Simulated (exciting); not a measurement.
# Core excitons at the N K edge of GaN, part 2 of 3

How far do the exchange and direct terms reshape the N K edge of GaN? The measurement to meet: XANES on a wurtzite GaN film, reported in Local environment of Nitrogen in GaN{y}As{1-y} epilayers on GaAs (001) studied using X-ray absorption near edge spectroscopy (arxiv:cond-mat/0410514, 2004), with lowest peak at 402.5 eV, main peak at 405 eV and peak above the main one at 406.8 eV.

exciting sodium; X-ray absorption, core-level Bethe-Salpeter equation, exchange and statically screened direct term, Tamm-Dancoff, all-electron LAPW+lo PBE.

So far. Step 3 (A richer basis for the empty states): Against the first ground state the total energy moves by -4 meV an atom and the gap by 0.00 eV.

The database entry behind the starting cell differs from later determinations by our own check (about 0.3 % short, ideal inner coordinate), so it need not match the best structure at ambient conditions.

## 4. Screening, kernels and BSE for N atom 3

The absorber has 4 Ga at 1.94 Å (tetrahedral, site symmetry 3m).

input.xml

```
<input>
  <title>GaN</title>
  <structure speciespath="." autormt="false" epslat="1.0e-5">
    <crystal>
      <basevect>6.0093290752 0.0000000000 0.0000000000</basevect>
      <basevect>-3.0046645376 5.2042316388 0.0000000000</basevect>
      <basevect>0.0000000000 0.0000000000 9.7623251580</basevect>
    </crystal>
    <species speciesfile="Ga.xml" rmt="2.059">
      <atom coord="0.6666666667 0.3333333333 0.5000000000"/>
      <atom coord="0.3333333333 0.6666666667 0.0000000000"/>
    </species>
    <species speciesfile="N.xml" rmt="1.492">
      <atom coord="0.6666666667 0.3333333333 0.8750000000"/>
      <atom coord="0.3333333333 0.6666666667 0.3750000000"/>
    </species>
  </structure>
  <groundstate do="skip" xctype="GGA_PBE" ngridk="6 6 3" rgkmax="7" gmaxvr="14" nempty="8" swidth="0.001" maxscl="100" epsengy="1e-5"/>
  <xs xstype="BSE" ngridk="5 5 3" ngridq="5 5 3" vkloff="0.097 0.273 0.493" rgkmax="7" nempty="22" gqmax="3" lmaxapwwf="5" lmaxemat="2" broad="0.01654" tevout="true">
    <energywindow intv="13.417 15.034" points="439"/>
    <screening screentype="full" nempty="40"/>
    <BSE xas="true" xasspecies="2" xasatom="1" xasedge="K" bsetype="singlet" nstlxas="1 18"/>
    <qpointset>
      <qpoint>0 0 0</qpoint>
    </qpointset>
    <plan>
      <doonly task="xsgeneigvec"/>
      <doonly task="writepmatxs"/>
      <doonly task="scrgeneigvec"/>
      <doonly task="scrwritepmat"/>
      <doonly task="screen"/>
      <doonly task="scrcoulint"/>
      <doonly task="exccoulint"/>
    </plan>
  </xs>
</input>
```

input.xml for the last start (plan only)

```
  <plan>
    <doonly task="bse"/>
  </plan>
```

The run is started by

```sh
> OMP_NUM_THREADS=1 mpirun -n 4 exciting
> OMP_NUM_THREADS=4 exciting
```

Numbers of over 12 decimals in the logs are rounded to 6 here.

What it wrote:

```text
| EXCITING SODIUM started for task xsgeneigvec ( 301)                          =
One-shot GS runs for BSE calculations
One-shot GS runs for k+qmt/2 grids
Info(xsgeneigvec): Generating eigenvectors for Q-point      1
Info(xsgeneigvec): Generation of eigenvectors finished
| EXCITING SODIUM started for task writepmatxs ( 320)                          =
Info(writepmatxs): Momentum matrix elements finished
| EXCITING SODIUM started for task scrgeneigvec ( 401)                         =
One-shot GS runs for BSE calculations
One-shot GS runs for k+qmt/2 grids
Info(xsgeneigvec): Generating eigenvectors for Q-point      1
Using screening GS parameters.
Info(xsgeneigvec): Generation of eigenvectors finished
| EXCITING SODIUM started for task scrwritepmat ( 420)                         =
Info(writepmatxs): Momentum matrix elements finished
Info(scrwritepmat): Momentum matrix elements for screening finished
| EXCITING SODIUM started for task screen ( 430)                               =
Info(screenlauncher): Calculating screening for unshifted q-grid.
Info(screenlauncher): Number of q points:      15
Info(screenlauncher): lowest (partially)  unoccupied state:     19
Info(screenlauncher): highest (partially) occupied state  :     18
Info(screenlauncher): number of occupied states considered:   18
Info(screenlauncher): number of unoccupied states considered:   41
Info(screenlauncher): Starting loop over q-points
Info(screenlauncher): Screening for unshifted q-grid finished
Info(screenlauncher): Screening finished
| EXCITING SODIUM started for task scrcoulint ( 440)                           =
Info(scrcoulintlauncher): Setting up screened Coulomb interaction matrix W.
Info(scrcoulintlauncher): Using momentum transfer vectors from list :   1 to  1
Info(scrcoulintlauncher): Calculating screened Coulomb interaction matrix W
Info(scrcoulintlauncher): Momentum transfer list index: iqmt=  1
Info(scrcoulintlauncher): Momentum transfer: vqmtl=   0.000   0.000   0.000
Info(scrcoulintlauncher): Calculating RR block of W
Info(scrcoulint): Inspecting occupations...
Info(setranges_modxs): Number of non-reduced k-points:       75
Info(setranges_modxs): Number of states considered:       41
Info(setranges_modxs): Number of (partially) occupied states:        2
Info(setranges_modxs): Highest (partially) occupied states:       18
Info(setranges_modxs): Number of (partially) unoccupied states:       23
Info(setranges_modxs): Lowest (partially) unoccupied states:       19
Info(scrcoulint): Selecting transitions...
Info(select_transitions): Inspecting transitions in the  band interval:
  lowest occupied state:   1
  highest occupied state:   2
  lowest unoccupied state:  19
  highest unoccupied state:  36
  Opening gap with a scissor of:      0.000/H      0.000/eV
Info(select_transitions): Number of participating transitions:    2700
Info(scrcoulint): Size of file SCCLI will be about     0.055039 GB
Info(scrcoulint): Using q-grid
Info(scrcoulint): Number of reduced q-points:     15
Info(scrcoulint): Number of non-reduced q-points:     75
Info(scrcoulint): Calculating W(G1,G2,qr) fourier coefficients
Info(scrcoulint): Calculating W matrix elements
Info(scrcoulintlauncher): Screened coulomb interaction finished for iqmt=   1
| EXCITING SODIUM started for task exccoulint ( 441)                           =
Info(exccoulintlauncher): Setting up exchange interaction matrix V.
Info(exccoulintlauncher): Using momentum transfer vectors from list :   1 to  1
Info(exccoulintlauncher):Calculating exchange interaction matrix V
Info(exccoulintlauncher): Momentum transfer list index: iqmt=  1
Info(exccoulintlauncher): Momentum transfer: vqmtl=   0.000   0.000   0.000
Info(exccoulintlauncher): Calculating RR block of V
Info(exccoulint): Inspecting occupations...
Info(setranges_modxs): Number of non-reduced k-points:       75
Info(setranges_modxs): Number of states considered:       41
Info(setranges_modxs): Number of (partially) occupied states:        2
Info(setranges_modxs): Highest (partially) occupied states:       18
Info(setranges_modxs): Number of (partially) unoccupied states:       23
Info(setranges_modxs): Lowest (partially) unoccupied states:       19
Info(exccoulint): Selecting transitions...
Info(select_transitions): Inspecting transitions in the  band interval:
  lowest occupied state:   1
  highest occupied state:   2
  lowest unoccupied state:  19
  highest unoccupied state:  36
  Opening gap with a scissor of:      0.000/H      0.000/eV
Info(select_transitions): Number of participating transitions:    2700
Info(exccoulint): Size of file EXCLI will be about     0.055039 GB
Info(exccoulint): Generating plane wave matrix elements for momentum transfer iqmt=   1
  Timing (in seconds)	   :     167.291
Info(exccoulint): Generating V matrix elements
Info(exccoulint): Zeroing Coulomb potential at G+qmt index:  1
Info(exccoulintlauncher): Exchange interaction finished for iqmt=   1
| EXCITING SODIUM started for task bse ( 445)                                  =
Info(bselauncher): Init time:    0.447123
Info(bselauncher): Setting up and diagonalizing BSE Hamiltonian.
Info(bselauncher): Using momentum transfer vectors from list :   1 to  1
Info(bselauncher): Distributing qmt-points over   1 processes.
Info(bselauncher): BSE type: singlet
Info(bselauncher): Momentum transfer list index: iqmt=  1
Info(bselauncher): Momentum transfer: vqmtl=   0.000   0.000   0.000
Info(bse): Inspecting occupations...
Info(setranges_modxs): Number of non-reduced k-points:       75
Info(setranges_modxs): Number of states considered:       41
Info(setranges_modxs): Number of (partially) occupied states:        2
Info(setranges_modxs): Highest (partially) occupied states:       18
Info(setranges_modxs): Number of (partially) unoccupied states:       23
Info(setranges_modxs): Lowest (partially) unoccupied states:       19
Info(select_transitions): Inspecting transitions in the  band interval:
  lowest occupied state:   1
  highest occupied state:   2
  lowest unoccupied state:  19
  highest unoccupied state:  36
  Opening gap with a scissor of:      0.000/H      0.000/eV
Info(select_transitions): Number of participating transitions:    2700
Info(bse): Selecting transitions...
Info(bse):bsegap (eV):   378.020793
Info(bse): Assembling BSE matrix
  RR/RA blocks of global BSE-Hamiltonian:
  Size of the Hamiltonian:    2700
  Number of k-points:      75
  Distributing matrix to   1 processes
  Local matrix shape   2700 x  2700
Info(bse): max local RAM needed for BSE matrices ~     0.108629 GB
Info(setup_bse_block): Setting up RR part of hamiltonian
Info(setup_bse_block): Singlet spin state
Info(bse): Diagonalizing RR Hamiltonian (TDA)
Info(bse): Invoking Lapack routine ZHEEVR
      2700 eigen solutions found in the interval:
         i1=       1 i2=    2700
Info(bse): Writing excition energies and oscillator strengths to text file.
Info(makespectrum_dist): Making spectrum using formula for coupling with time reversed AR basis.
Info(makespectrum_dist): Using formalism for vanishing momentum transfer.
Info(writederived): Writing quantities derived from the macroscopic dielectric function.
Info(bselauncher): Spectrum finished for iqmt=  1
Info(bselauncher): All done for BSE type singlet
```

Run time: 8.9 min. Hardware: 4 MPI ranks of Arm Neoverse V1, shared host.

Wall time by task: xsgeneigvec 10 s, writepmatxs 5.9 s, scrgeneigvec 11 s, scrwritepmat 3.5 s, screen 2.3 min, scrcoulint 3.1 min, exccoulint 2.8 min, bse 10 s.

The N K spectrum of N atom 3 (energy from the Kohn–Sham onset, core level to the lowest empty state found on the meshes used, 377.10 eV; the ground-state mesh sets it, and the shifted mesh has its lowest transition 0.92 eV above it; Im ε scaled to the maximum of the singlet run; cut below the end of the band set):

```tsv
E (eV)	isotropic	ε ⊥ c	ε ∥ c
-3.0	0.02	0.02	0.02
-2.5	0.02	0.02	0.03
-2.0	0.03	0.03	0.03
-1.5	0.04	0.04	0.04
-1.0	0.05	0.05	0.05
-0.5	0.07	0.07	0.08
0.0	0.12	0.12	0.14
0.5	0.23	0.21	0.26
1.0	0.42	0.42	0.41
1.5	0.72	0.71	0.73
2.0	0.99	0.93	1.12
2.5	0.92	0.91	0.94
3.0	0.78	0.83	0.67
3.5	0.76	0.85	0.59
4.0	0.87	0.95	0.72
4.5	0.70	0.72	0.64
5.0	0.57	0.58	0.55
5.5	0.42	0.37	0.50
6.0	0.32	0.27	0.43
6.5	0.38	0.30	0.53
7.0	0.36	0.30	0.47
7.5	0.26	0.25	0.29
8.0	0.20	0.21	0.19
8.5	0.21	0.23	0.17
9.0	0.22	0.26	0.14
9.5	0.21	0.26	0.12
10.0	0.18	0.22	0.11
10.5	0.19	0.22	0.12
11.0	0.19	0.22	0.14
11.5	0.15	0.16	0.13
12.0	0.12	0.10	0.15
12.5	0.13	0.10	0.21
13.0	0.10	0.08	0.13
13.5	0.07	0.06	0.08
14.0	0.06	0.05	0.08
14.5	0.07	0.06	0.10
15.0	0.09	0.07	0.12
15.5	0.11	0.09	0.14
16.0	0.12	0.11	0.14
16.5	0.11	0.10	0.12
17.0	0.10	0.09	0.12
17.5	0.09	0.08	0.10
18.0	0.09	0.08	0.12
```

Maxima (height): 2.1 eV (1.00), 4.0 eV (0.88), 6.6 eV (0.39), 8.8 eV (0.22) and 10.7 eV (0.20).

The Hamiltonian has 2700 rows. The lowest groups of eigenvalues and the brightest ones, on the scale above (the program counts from the shifted mesh's onset, 0.92 eV higher). Core spinors bring spin-forbidden partners, so dark means forbidden by spin or by symmetry, and the shifted mesh splits states that symmetry would keep together:

```tsv
energy (eV)	states within 10 meV	relative strength
0.256	2	0.040
0.514	2	0.21
0.830	1	dark
0.840	1	0.26
1.110	2	0.22
1.170	1	dark
1.367	1	0.65
1.612	1	0.65
1.870	2	0.91
1.890	1	1.00
4.042	1	0.69
4.060	2	0.52
4.146	2	0.50
```

## 5. Independent particles

input.xml: that of step 4 with these lines changed.

```diff
@@ -21,3 +21,3 @@
     <screening screentype="full" nempty="40"/>
-    <BSE xas="true" xasspecies="2" xasatom="1" xasedge="K" bsetype="singlet" nstlxas="1 18"/>
+    <BSE xas="true" xasspecies="2" xasatom="1" xasedge="K" bsetype="IP" nstlxas="1 18"/>
     <qpointset>
@@ -26,9 +26,3 @@
     <plan>
-      <doonly task="xsgeneigvec"/>
-      <doonly task="writepmatxs"/>
-      <doonly task="scrgeneigvec"/>
-      <doonly task="scrwritepmat"/>
-      <doonly task="screen"/>
-      <doonly task="scrcoulint"/>
-      <doonly task="exccoulint"/>
+      <doonly task="bse"/>
     </plan>
```

The run is started by

```sh
> OMP_NUM_THREADS=4 exciting
```

What it wrote:

```text
| EXCITING SODIUM started for task bse ( 445)                                  =
Info(bselauncher): Init time:    0.447714
Info(bselauncher): Setting up and diagonalizing BSE Hamiltonian.
Info(bselauncher): Using momentum transfer vectors from list :   1 to  1
Info(bselauncher): Distributing qmt-points over   1 processes.
Info(bselauncher): BSE type: IP
Info(bselauncher): Momentum transfer list index: iqmt=  1
Info(bselauncher): Momentum transfer: vqmtl=   0.000   0.000   0.000
Info(bse): Inspecting occupations...
Info(setranges_modxs): Number of non-reduced k-points:       75
[...]
highest unoccupied state:  36
  Opening gap with a scissor of:      0.000/H      0.000/eV
Info(select_transitions): Number of participating transitions:    2700
Info(bse): Selecting transitions...
Info(bse):bsegap (eV):   378.020793
Info(bse): IP requested, nothing much to do
Info(bse): Writing excition energies and oscillator strengths to text file.
Info(makespectrum_dist): Making spectrum using formula for coupling with time reversed AR basis.
Info(makespectrum_dist): Using formalism for vanishing momentum transfer.
Info(writederived): Writing quantities derived from the macroscopic dielectric function.
Info(bselauncher): Spectrum finished for iqmt=  1
Info(bselauncher): All done for BSE type IP
```

Wall time 1.5 s (4 threads).

Maxima (height): 3.5 eV (0.33), 6.1 eV (0.82), 7.9 eV (0.67), 11.7 eV (0.37) and 13.2 eV (0.25); 1 lower ones aren't listed. Against the singlet run the r.m.s. difference is 78 %. Moving the earlier curve by +3.7 eV leaves 29 %. The highest maximum lies at 6.1 eV (0.82), against 2.1 eV (1.00).

## 6. Exchange alone

input.xml: that of step 5 with these lines changed.

```diff
@@ -21,3 +21,3 @@
     <screening screentype="full" nempty="40"/>
-    <BSE xas="true" xasspecies="2" xasatom="1" xasedge="K" bsetype="IP" nstlxas="1 18"/>
+    <BSE xas="true" xasspecies="2" xasatom="1" xasedge="K" bsetype="RPA" nstlxas="1 18"/>
     <qpointset>
```

The run is started by

```sh
> OMP_NUM_THREADS=4 exciting
```

What it wrote:

```text
| EXCITING SODIUM started for task bse ( 445)                                  =
Info(bselauncher): Init time:    0.444866
Info(bselauncher): Setting up and diagonalizing BSE Hamiltonian.
Info(bselauncher): Using momentum transfer vectors from list :   1 to  1
Info(bselauncher): Distributing qmt-points over   1 processes.
Info(bselauncher): BSE type: RPA
Info(bselauncher): Momentum transfer list index: iqmt=  1
Info(bselauncher): Momentum transfer: vqmtl=   0.000   0.000   0.000
Info(bse): Inspecting occupations...
Info(setranges_modxs): Number of non-reduced k-points:       75
[...]
Info(setup_bse_block): Setting up RR part of hamiltonian
Info(setup_bse_block): Using RPA approximation
Info(bse): Diagonalizing RR Hamiltonian (TDA)
Info(bse): Invoking Lapack routine ZHEEVR
      2700 eigen solutions found in the interval:
         i1=       1 i2=    2700
Info(bse): Writing excition energies and oscillator strengths to text file.
Info(makespectrum_dist): Making spectrum using formula for coupling with time reversed AR basis.
Info(makespectrum_dist): Using formalism for vanishing momentum transfer.
Info(writederived): Writing quantities derived from the macroscopic dielectric function.
Info(bselauncher): Spectrum finished for iqmt=  1
Info(bselauncher): All done for BSE type RPA
```

Run time: 10 s. Hardware: 4 threads.

Maxima (height): 3.6 eV (0.30), 6.1 eV (0.79), 8.0 eV (0.68), 11.7 eV (0.39) and 13.3 eV (0.27); 1 lower ones aren't listed. Against the independent-particle run the r.m.s. difference is 5 %.

## 7. Local-field cutoff

Changed against the first singlet run: cutoff of the screened term (bohr⁻¹) from 3 to 4.

input.xml: that of step 6 with these lines changed.

```diff
@@ -18,6 +18,6 @@
   <groundstate do="skip" xctype="GGA_PBE" ngridk="6 6 3" rgkmax="7" gmaxvr="14" nempty="8" swidth="0.001" maxscl="100" epsengy="1e-5"/>
-  <xs xstype="BSE" ngridk="5 5 3" ngridq="5 5 3" vkloff="0.097 0.273 0.493" rgkmax="7" nempty="22" gqmax="3" lmaxapwwf="5" lmaxemat="2" broad="0.01654" tevout="true">
+  <xs xstype="BSE" ngridk="5 5 3" ngridq="5 5 3" vkloff="0.097 0.273 0.493" rgkmax="7" nempty="22" gqmax="4" lmaxapwwf="5" lmaxemat="2" broad="0.01654" tevout="true">
     <energywindow intv="13.417 15.034" points="439"/>
     <screening screentype="full" nempty="40"/>
-    <BSE xas="true" xasspecies="2" xasatom="1" xasedge="K" bsetype="RPA" nstlxas="1 18"/>
+    <BSE xas="true" xasspecies="2" xasatom="1" xasedge="K" bsetype="singlet" nstlxas="1 18"/>
     <qpointset>
@@ -26,3 +26,5 @@
     <plan>
-      <doonly task="bse"/>
+      <doonly task="xsgeneigvec"/>
+      <doonly task="screen"/>
+      <doonly task="scrcoulint"/>
     </plan>
```

input.xml for the exchange start (cutoff and plan only)

```
  gqmax="3"
  <plan>
    <doonly task="exccoulint"/>
  </plan>
```

input.xml for the last start (plan only)

```
  <plan>
    <doonly task="bse"/>
  </plan>
```

The run is started by

```sh
> OMP_NUM_THREADS=1 mpirun -n 4 exciting
> OMP_NUM_THREADS=1 mpirun -n 4 exciting
> OMP_NUM_THREADS=4 exciting
```

What it wrote:

```text
| EXCITING SODIUM started for task xsgeneigvec ( 301)                          =
One-shot GS runs for BSE calculations
One-shot GS runs for k+qmt/2 grids
Info(xsgeneigvec): Generating eigenvectors for Q-point      1
Info(xsgeneigvec): Generation of eigenvectors finished
| EXCITING SODIUM started for task screen ( 430)                               =
Info(screenlauncher): Calculating screening for unshifted q-grid.
Info(screenlauncher): Number of q points:      15
Info(screenlauncher): lowest (partially)  unoccupied state:     19
[...]
Info(setup_bse_block): Setting up RR part of hamiltonian
Info(setup_bse_block): Singlet spin state
Info(bse): Diagonalizing RR Hamiltonian (TDA)
Info(bse): Invoking Lapack routine ZHEEVR
      2700 eigen solutions found in the interval:
         i1=       1 i2=    2700
Info(bse): Writing excition energies and oscillator strengths to text file.
Info(makespectrum_dist): Making spectrum using formula for coupling with time reversed AR basis.
Info(makespectrum_dist): Using formalism for vanishing momentum transfer.
Info(writederived): Writing quantities derived from the macroscopic dielectric function.
Info(bselauncher): Spectrum finished for iqmt=  1
Info(bselauncher): All done for BSE type singlet
```

Run time: 13 min. Hardware: 4 MPI ranks.

The spectrum differs from the singlet run by 7 % r.m.s. The highest maximum lies at 2.0 eV (1.09), against 2.1 eV (1.00). The kernels miss the short-range part of the Coulomb interaction, its components above their cutoff.

```tsv
E (eV)	first run	this run
-2.0	0.03	0.03
-1.0	0.05	0.06
0.0	0.12	0.14
1.0	0.42	0.49
2.0	0.99	1.08
3.0	0.78	0.79
4.0	0.87	0.86
5.0	0.57	0.53
6.0	0.32	0.31
7.0	0.36	0.33
8.0	0.20	0.19
9.0	0.22	0.21
10.0	0.18	0.17
11.0	0.19	0.18
12.0	0.12	0.11
13.0	0.10	0.09
14.0	0.06	0.06
15.0	0.09	0.08
16.0	0.12	0.11
17.0	0.10	0.09
18.0	0.09	0.09
```

[end of part 2 of 3]

[Banner, clock and machine lines of the logs are left out without a mark of their own.]

[Logs are printed without paths, hosts, clocks, repeated set-up lines and the standing remarks that a program may print on its own settings, such as how far it seeks lower states.]

[Hosts, paths, dates, database ids (printed as entryN), source tags and the programs' standing remarks are cut or masked in the printed files.]
